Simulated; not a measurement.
**Cost against accuracy in the optics of MgO (Periclase)**

Settings are changed, step by step, from a base run on MgO (Periclase). The cell comes from an older database entry, whose edges can differ from later determinations, mostly by under a per cent.

Program: an electronic-structure code. Level of theory: DFT, PBE, plane-wave PAW, default files, scalar-relativistic, independent-particle optical response without local fields. Results are calculated unless marked as measured.

The database entry behind the starting cell differs from later determinations by our own check (about 0.1 % long), so it need not match the best structure at ambient conditions.

In doubt: masses and optical values from hybrid runs of this build are listed as unsure, which bears on optical spectra.

### Step 1. The starting structure

Symmetry: Fm-3m, No. 225, cubic system. Conventional cell: a = 4.217 Å, b = 4.217 Å, c = 4.217 Å, α = 90.00°, β = 90.00°, γ = 90.00°. Mg has 6 O at 2.11 Å nearest. O has 6 Mg at 2.11 Å nearest. Farther neighbours and most contacts between anions are not listed.

Structure file:

```cif
data_structure
_symmetry_space_group_name_H-M 'P 1'
_symmetry_Int_Tables_number 1
_cell_length_a 2.9819
_cell_length_b 2.9819
_cell_length_c 2.9819
_cell_angle_alpha 60.000
_cell_angle_beta 60.000
_cell_angle_gamma 60.000
_cell_volume 18.75
loop_
_atom_site_label
_atom_site_type_symbol
_atom_site_fract_x
_atom_site_fract_y
_atom_site_fract_z
_atom_site_occupancy
Mg1 Mg 0.00000 0.00000 0.00000 1
O2 O 0.50000 0.50000 0.50000 1
```

### Step 2. Spectrum

With the density converged, the vertical transitions are summed over the zone.

input.yaml reads:

```yaml
crystal:
  lattice:
    - [0.0, 2.1085, 2.1085]
    - [2.1085, 0.0, 2.1085]
    - [2.1085, 2.1085, 0.0]
  atoms:
    - { symbol: Mg, position: [0.0, 0.0, 0.0] }
    - { symbol: O, position: [0.5, 0.5, 0.5] }
kpoints:
  mp_grid: { grid: [9, 9, 9] }
scf:
  occupations: { method: fixed }
hamiltonian:
  xc: pbe
  pseudopotentials: { kind: paw }
output:
  optics:
    e_range: [0, 20]
    de: 0.05
    sigma: 0.1
    nscf_kmesh: { grid: [12, 12, 12] }
    bands: { spectra_wanted_up_to: 20 }
```

Launch:

```
$ dft run input.yaml --threads 4 --pin off --max-ram 8192MiB --backend cpu --events-out ev --progress --plain --runs-dir out
```

Numbers of over 12 decimals in the logs are rounded to 6 here.

Log:

```text
[...]
Crystal: 2 atoms, lattice volume = 18.748 Å³
Basis set: ecut = 420 eV, 339 PW (Γ)
Bands: 12, of which v1, the nominal top of the filled ones, is band 8 counted from 1 (7 counted from 0)
[...]
Space group: Fm-3m (ITA 225), of the structure as read, at distance tolerance 2.7e-5 Å
k-points: 35 of 729
[...]
preconditioner: auto → none  [insulator: Δε(μ)=4.708 eV  Ē_g=18.502 eV  n_scr=8 (ndim 8)  ℏωp=24.3 eV  f_vac=0.000  ε∞_Penn≈2.7]
[...]
SCF 1 converged in 7 iterations: F = -2494.132838 eV  dr2 = 1.80e-12
[...]
SCF converged after 7 iterations
Free energy (F): -2494.132838 eV
[...]
Fermi energy:    8.091387 eV
[...]
(head of the table of spectra)
# eps_inf(xx yy zz) = 3.262330 3.262330 3.262330
# eps_inf_bands = all
# eps_inf_summed_bands(xx yy zz) = 3.189190 3.189190 3.189190
# eps_inf_completed(xx yy zz) = 3.262330 3.262330 3.262330
# k_sum = mesh_cells
# eps2_relative_error = 0.0005
# eps_inf_relative_error = 0.0038
# f_sum_n_eff(xx yy zz) = 7.083268 7.083268 7.083268 of n_electrons = 16.000000
# f_sum_n_eff_momentum_only(xx yy zz) = 5.781353 5.781353 5.781353
# n_bands = 19
# n_bands_set_by = photon_energy
# valid_up_to_ev = 31.823257
# evaluated_top_ev = 111.050000
# all_electron_strengths = true
# band_completion = completed
# lanczos_steps = 7
# wanted_up_to_ev = 20.000000
# change_inside_cells = 0.0006 (estimated)
```

The job ended after 4 s (4 threads of Arm Neoverse V1, shared host; peak memory 0.56 GiB).

This step gave:

- electronic dielectric constant ε∞, mean over x, y and z (by symmetry where fewer were run): 3.262
- absorption onset, first axis (α over 10⁴ cm⁻¹, or the direct gap if that lies higher): 4.709 eV
- main peak of Im epsilon, first axis: 10.99 eV
- least direct gap on the mesh: 4.709 eV
- bands summed: 19
- spectra valid up to: 31.82 eV
- program's estimate of the k-sum error in Im epsilon: 0.05 %
- electrons in the f-sum: 7.083

Im ε, any direction against photon energy; read off at these points:

photon energy (eV), Im ε, any direction and a bar:
```
     4.50       0.00 
     5.00       0.51 ###
     5.50       0.79 ####
     6.00       0.96 #####
     6.50       1.10 ######
     7.00       1.25 ######
     7.50       1.44 #######
     8.00       1.79 #########
     8.50       3.16 ################
     8.65       3.73 ###################
     9.00       3.42 #################
     9.50       3.03 ###############
    10.00       2.78 ##############
    10.50       3.15 ################
    11.00       5.97 ##############################
    11.50       4.30 ######################
    12.00       3.24 ################
    12.50       2.87 ##############
    13.00       2.90 ###############
    13.50       1.84 #########
    14.00       2.70 ##############
    14.50       2.40 ############
    15.00       3.61 ##################
    15.20       4.09 #####################
    15.50       3.42 #################
    16.00       2.55 #############
    16.50       2.69 ##############
    17.00       2.19 ###########
    17.50       2.24 ###########
    18.00       2.93 ###############
    18.50       1.39 #######
    19.00       0.95 #####
    19.50       0.68 ###
    20.00       0.62 ###
```

### Step 3. Base functional on a coarse mesh, 9×9×9

To tell the functional's effect from that of the sum over k, the base functional is repeated as a sum at the points of a coarse mesh.

input.yaml, the sections that differ from step 2:

```yaml
kpoints:
  mp_grid: { grid: [7, 7, 7] }
scf:
  occupations: { method: fixed }
  n_extra_bands: 12
output:
  optics:
    e_range: [0, 15]
    de: 0.05
    sigma: 0.2
    nscf_kmesh: { grid: [9, 9, 9] }
    kdotp_interpolation: "off"
    bands: scf
# crystal, hamiltonian: as in step 2
```

Log:

```text
[...]
Crystal: 2 atoms, lattice volume = 18.748 Å³
Basis set: ecut = 420 eV, 339 PW (Γ)
Bands: 20, of which v1, the nominal top of the filled ones, is band 8 counted from 1 (7 counted from 0)
[...]
k-points: 20 of 343
[...]
SCF 1 converged in 7 iterations: F = -2494.132544 eV  dr2 = 6.69e-12
[...]
SCF converged after 7 iterations
Free energy (F): -2494.132544 eV
[...]
Fermi energy:    8.091485 eV
[...]
(head of the table of spectra)
# eps_inf(xx yy zz) = 3.200354 3.200354 3.200354
# eps_inf_bands = summed_by_request
# eps_inf_summed_bands(xx yy zz) = 3.200354 3.200354 3.200354
# k_sum = mesh_points (output.optics.kdotp_interpolation: off)
# eps_inf_relative_error = 0.0110
# f_sum_n_eff(xx yy zz) = 7.378859 7.378859 7.378859 of n_electrons = 16.000000
# f_sum_n_eff_momentum_only(xx yy zz) = 5.914622 5.914622 5.914622
# n_bands = 20
# valid_up_to_ev = 32.806068
# evaluated_top_ev = 112.500000
# all_electron_strengths = true
```

Run time: 1.1 s. Hardware: 4 threads; peak memory 0.25 GiB.

Numbers from this step:

| Quantity | Value |
| --- | --- |
| electronic dielectric constant ε∞, mean over x, y and z (by symmetry where fewer were run) | 3.200 |
| bands summed | 20 |
| spectra valid up to | 32.81 eV |
| electrons in the f-sum | 7.379 |

The sum runs over mesh points 0.29 Å⁻¹ apart with no interpolation, so peaks are partly noise of the mesh and static values carry its error.

The runs together. The Im ε by photon energy; read off at these points:

| photon energy (eV) | base run | base functional on a coarse mesh, 9×9×9 |
| --- | --- | --- |
| 4.00 | 0 | 0 |
| 4.50 | 1.9e-4 | 0.149 |
| 5.00 | 0.512 | 0.0545 |
| 5.50 | 0.788 | 1.54 |
| 6.00 | 0.957 | 0.756 |
| 6.50 | 1.10 | 1.12 |
| 7.00 | 1.25 | 1.79 |
| 7.50 | 1.44 | 0.385 |
| 8.00 | 1.79 | 2.03 |
| 8.50 | 3.16 | 4.37 |
| 8.65 | 3.73 | 3.34 |
| 9.00 | 3.42 | 2.96 |
| 9.50 | 3.03 | 4.00 |
| 10.00 | 2.78 | 0.976 |
| 10.35 | 2.74 | 5.31 |
| 10.50 | 3.15 | 4.45 |
| 11.00 | 5.97 | 4.70 |
| 11.50 | 4.30 | 5.22 |
| 11.65 | 3.80 | 6.19 |
| 12.00 | 3.24 | 3.52 |
| 12.50 | 2.87 | 2.00 |
| 13.00 | 2.90 | 3.45 |
| 13.50 | 1.84 | 1.67 |
| 14.00 | 2.70 | 3.01 |
| 14.50 | 2.40 | 2.13 |
| 15.00 | 3.61 | 4.07 |
| 15.20 | 4.09 | - |
| 15.50 | 3.42 | - |
| 16.00 | 2.55 | - |
| 16.50 | 2.69 | - |
| 17.00 | 2.19 | - |
| 17.50 | 2.24 | - |
| 18.00 | 2.93 | - |
| 18.50 | 1.39 | - |
| 19.00 | 0.954 | - |
| 19.50 | 0.677 | - |
| 20.00 | 0.617 | - |

ε∞ goes from 3.26 to 3.20 and the least direct gap stays at 4.71 eV, in 26 % of the base run's time. The lines are 0.2 eV wide here and 0.1 eV there, which moves peaks by itself. This run lacks the estimate for the higher bands; the summed bands alone gave 3.19 in the other.

### Step 4. Hybrid HSE06

A hybrid functional mixes in exact exchange, which opens the gap towards quasiparticle values at a higher cost.

This step: DFT, HSE06, plane-wave PAW, default files, scalar-relativistic, independent-particle optical response without local fields.

input.yaml, the sections that differ from step 3:

```yaml
hamiltonian:
  xc: hse06
  pseudopotentials: { kind: paw }
output:
  optics:
    e_range: [0, 15]
    de: 0.05
    sigma: 0.2
    nscf_kmesh: { grid: [10, 10, 10] }
    bands: scf
# crystal, kpoints, scf: as in step 3
```

Log:

```text
[...]
Crystal: 2 atoms, lattice volume = 18.748 Å³
Basis set: ecut = 420 eV, 339 PW (Γ)
Bands: 20, of which v1, the nominal top of the filled ones, is band 8 counted from 1 (7 counted from 0)
[...]
k-points: 20 of 343
[...]
SCF 4 converged in 2 iterations: F = -2494.347702 eV  dr2 = 3.57e-12
[...]
Free energy (F): -2494.347702 eV
[...]
Fermi energy:    6.839871 eV
[...]
(head of the table of spectra)
# eps_inf(xx yy zz) = 2.750663 2.750663 2.750663
# eps_inf_bands = summed_by_request
# eps_inf_summed_bands(xx yy zz) = 2.750663 2.750663 2.750663
# k_sum = mesh_points (a hybrid's exchange is known at the k-points alone)
# f_sum_n_eff(xx yy zz) = 8.077084 8.077084 8.077084 of n_electrons = 16.000000
# f_sum_n_eff_momentum_only(xx yy zz) = 5.253490 5.253490 5.253490
# n_bands = 20
# valid_up_to_ev = 24.807066
# evaluated_top_ev = 119.500000
# all_electron_strengths = true
```

Elapsed: 5.3 min, on 4 threads; peak memory 0.79 GiB; 21 min of CPU time.

Read-outs, printed or worked out from the files:

| Property | Result |
| --- | --- |
| electronic dielectric constant ε∞, mean over x, y and z (by symmetry where fewer were run) | 2.751 |
| least direct gap on the mesh | 6.445 eV |
| spectra valid up to | 24.81 eV |
| electrons in the f-sum | 8.077 |

The sum runs over mesh points 0.26 Å⁻¹ apart with no interpolation, so peaks are partly noise of the mesh and static values carry its error.

The Im ε has structure finer than the step of the table below, so its rows give means over 0.5 eV, whole bins alone (the curve runs from 0 to 15 eV). Peaks (eV: height): yardstick 8.50: 4.37, 9.45: 4.07, 10.35: 5.31, 11.10: 5.15, 11.65: 6.19, 13.00: 3.45, 14.15: 3.04; hybrid HSE06 8.65: 2.25, 9.95: 2.50, 10.90: 5.11, 11.85: 4.29, 13.15: 6.46.

The runs together. The Im ε by photon energy; means over each step:

| photon energy (eV) | yardstick | hybrid HSE06 |
| --- | --- | --- |
| 4.0 | 2.1e-4 | 0 |
| 4.5 | 0.192 | 0 |
| 5.0 | 0.145 | 0 |
| 5.5 | 1.13 | 0 |
| 6.0 | 0.750 | 0.0140 |
| 6.5 | 0.933 | 0.148 |
| 7.0 | 1.91 | 0.544 |
| 7.5 | 0.871 | 0.648 |
| 8.0 | 1.74 | 0.690 |
| 8.5 | 3.48 | 1.41 |
| 9.0 | 3.03 | 0.546 |
| 9.5 | 3.65 | 1.23 |
| 10.0 | 1.98 | 2.38 |
| 10.5 | 4.32 | 1.94 |
| 11.0 | 4.44 | 4.03 |
| 11.5 | 5.25 | 1.63 |
| 12.0 | 3.74 | 3.35 |
| 12.5 | 2.16 | 3.06 |
| 13.0 | 2.83 | 5.24 |
| 13.5 | 1.86 | 4.29 |
| 14.0 | 2.93 | 2.90 |
| 14.5 | 2.38 | 2.22 |

Against “base functional on a coarse mesh, 9×9×9”: ε∞ goes from 3.20 to 2.75 and the least direct gap goes from 4.71 to 6.45 eV, at 304 times that run's time.

### Step 5. Functional r2SCAN

r2SCAN is a meta-GGA; through the kinetic-energy density it tends to open gaps somewhat over a GGA.

This step: DFT, r2SCAN, plane-wave PAW, default files, scalar-relativistic, independent-particle optical response without local fields.

input.yaml reads:

```yaml
crystal:
  lattice:
    - [0.0, 2.1085, 2.1085]
    - [2.1085, 0.0, 2.1085]
    - [2.1085, 2.1085, 0.0]
  atoms:
    - { symbol: Mg, position: [0.0, 0.0, 0.0] }
    - { symbol: O, position: [0.5, 0.5, 0.5] }
kpoints:
  mp_grid: { grid: [9, 9, 9] }
scf:
  occupations: { method: fixed }
hamiltonian:
  xc: r2scan
  pseudopotentials: { kind: paw }
output:
  optics:
    e_range: [0, 20]
    de: 0.05
    sigma: 0.1
    nscf_kmesh: { grid: [12, 12, 12] }
    bands: { spectra_wanted_up_to: 20 }
```

Log:

```text
[...]
Crystal: 2 atoms, lattice volume = 18.748 Å³
Basis set: ecut = 500 eV, 531 PW (Γ), exchange–correlation on 96×96×96 points (64 copies of the dense FFT grid, shifted against one another)
Bands: 12, of which v1, the nominal top of the filled ones, is band 8 counted from 1 (7 counted from 0)
[...]
k-points: 35 of 729
[...]
SCF 1 converged in 8 iterations: F = -2498.334247 eV  dr2 = 8.70e-13
[...]
SCF converged after 8 iterations
Free energy (F): -2498.334247 eV
[...]
Fermi energy:    7.675273 eV
[...]
(head of the table of spectra)
# eps_inf(xx yy zz) = 2.970071 2.970071 2.970071
# eps_inf_bands = all
# eps_inf_summed_bands(xx yy zz) = 2.898430 2.898430 2.898430
# eps_inf_completed(xx yy zz) = 2.970071 2.970071 2.970071
# k_sum = mesh_cells
# eps2_relative_error = 0.0006
# eps_inf_relative_error = 0.0043
# f_sum_n_eff(xx yy zz) = 7.377602 7.377602 7.377602 of n_electrons = 16.000000
# f_sum_n_eff_momentum_only(xx yy zz) = 5.529933 5.529933 5.529933
# n_bands = 19
# n_bands_set_by = photon_energy
# valid_up_to_ev = 33.269392
# evaluated_top_ev = 115.350000
# all_electron_strengths = true
# band_completion = completed
# lanczos_steps = 6
# wanted_up_to_ev = 20.000000
# change_inside_cells = 0.0003 (estimated)
```

Elapsed: 5.4 s, on 4 threads; peak memory 0.61 GiB.

This step gave:

```
electronic dielectric constant ε∞, mean over x, y and z (by symmetry where fewer were run) : 2.970
absorption onset, first axis (α over 10⁴ cm⁻¹, or the direct gap if that lies higher)      : 5.593 eV
main peak of Im epsilon, first axis                                                        : 11.96 eV
least direct gap on the mesh                                                               : 5.593 eV
bands summed                                                                               : 19
spectra valid up to                                                                        : 33.27 eV
program's estimate of the k-sum error in Im epsilon                                        : 0.06 %
electrons in the f-sum                                                                     : 7.378
```

The Im ε has structure finer than the step of the table below, so its rows give means over 1 eV, whole bins alone (the curve runs from 0 to 20 eV). Peaks (eV: height): base run 8.7: 3.73, 11.0: 5.97, 15.2: 4.09, 18.0: 2.93; functional r2SCAN 9.6: 3.37, 11.9: 5.45, 16.4: 3.64.

The runs together. Table of Im ε by photon energy; means over each step:

| photon energy (eV) | base run | functional r2SCAN |
| --- | --- | --- |
| 4 | 0 | 0 |
| 5 | 0.438 | 4.6e-4 |
| 6 | 0.952 | 0.451 |
| 7 | 1.25 | 0.855 |
| 8 | 1.92 | 1.14 |
| 9 | 3.39 | 1.85 |
| 10 | 2.84 | 3.06 |
| 11 | 5.09 | 2.63 |
| 12 | 3.35 | 4.69 |
| 13 | 2.57 | 3.14 |
| 14 | 2.41 | 2.44 |
| 15 | 3.39 | 2.01 |
| 16 | 2.72 | 2.93 |
| 17 | 2.37 | 2.87 |
| 18 | 2.29 | 2.39 |
| 19 | 0.939 | 2.28 |

ε∞ goes from 3.26 to 2.97, the least direct gap goes from 4.71 to 5.59 eV, the onset goes from 4.71 to 5.59 eV and the main peak goes from 11.0 to 12.0 eV, at 1.4 times the base run's time.

(Continued in part 2 of 2.)

[Logs are printed without paths, hosts, clocks, repeated set-up lines and the standing remarks that a program may print on its own settings, such as how far it seeks lower states.]

[Hosts, paths, dates, database ids (printed as entryN), source tags and the programs' standing remarks are cut or masked in the printed files.]
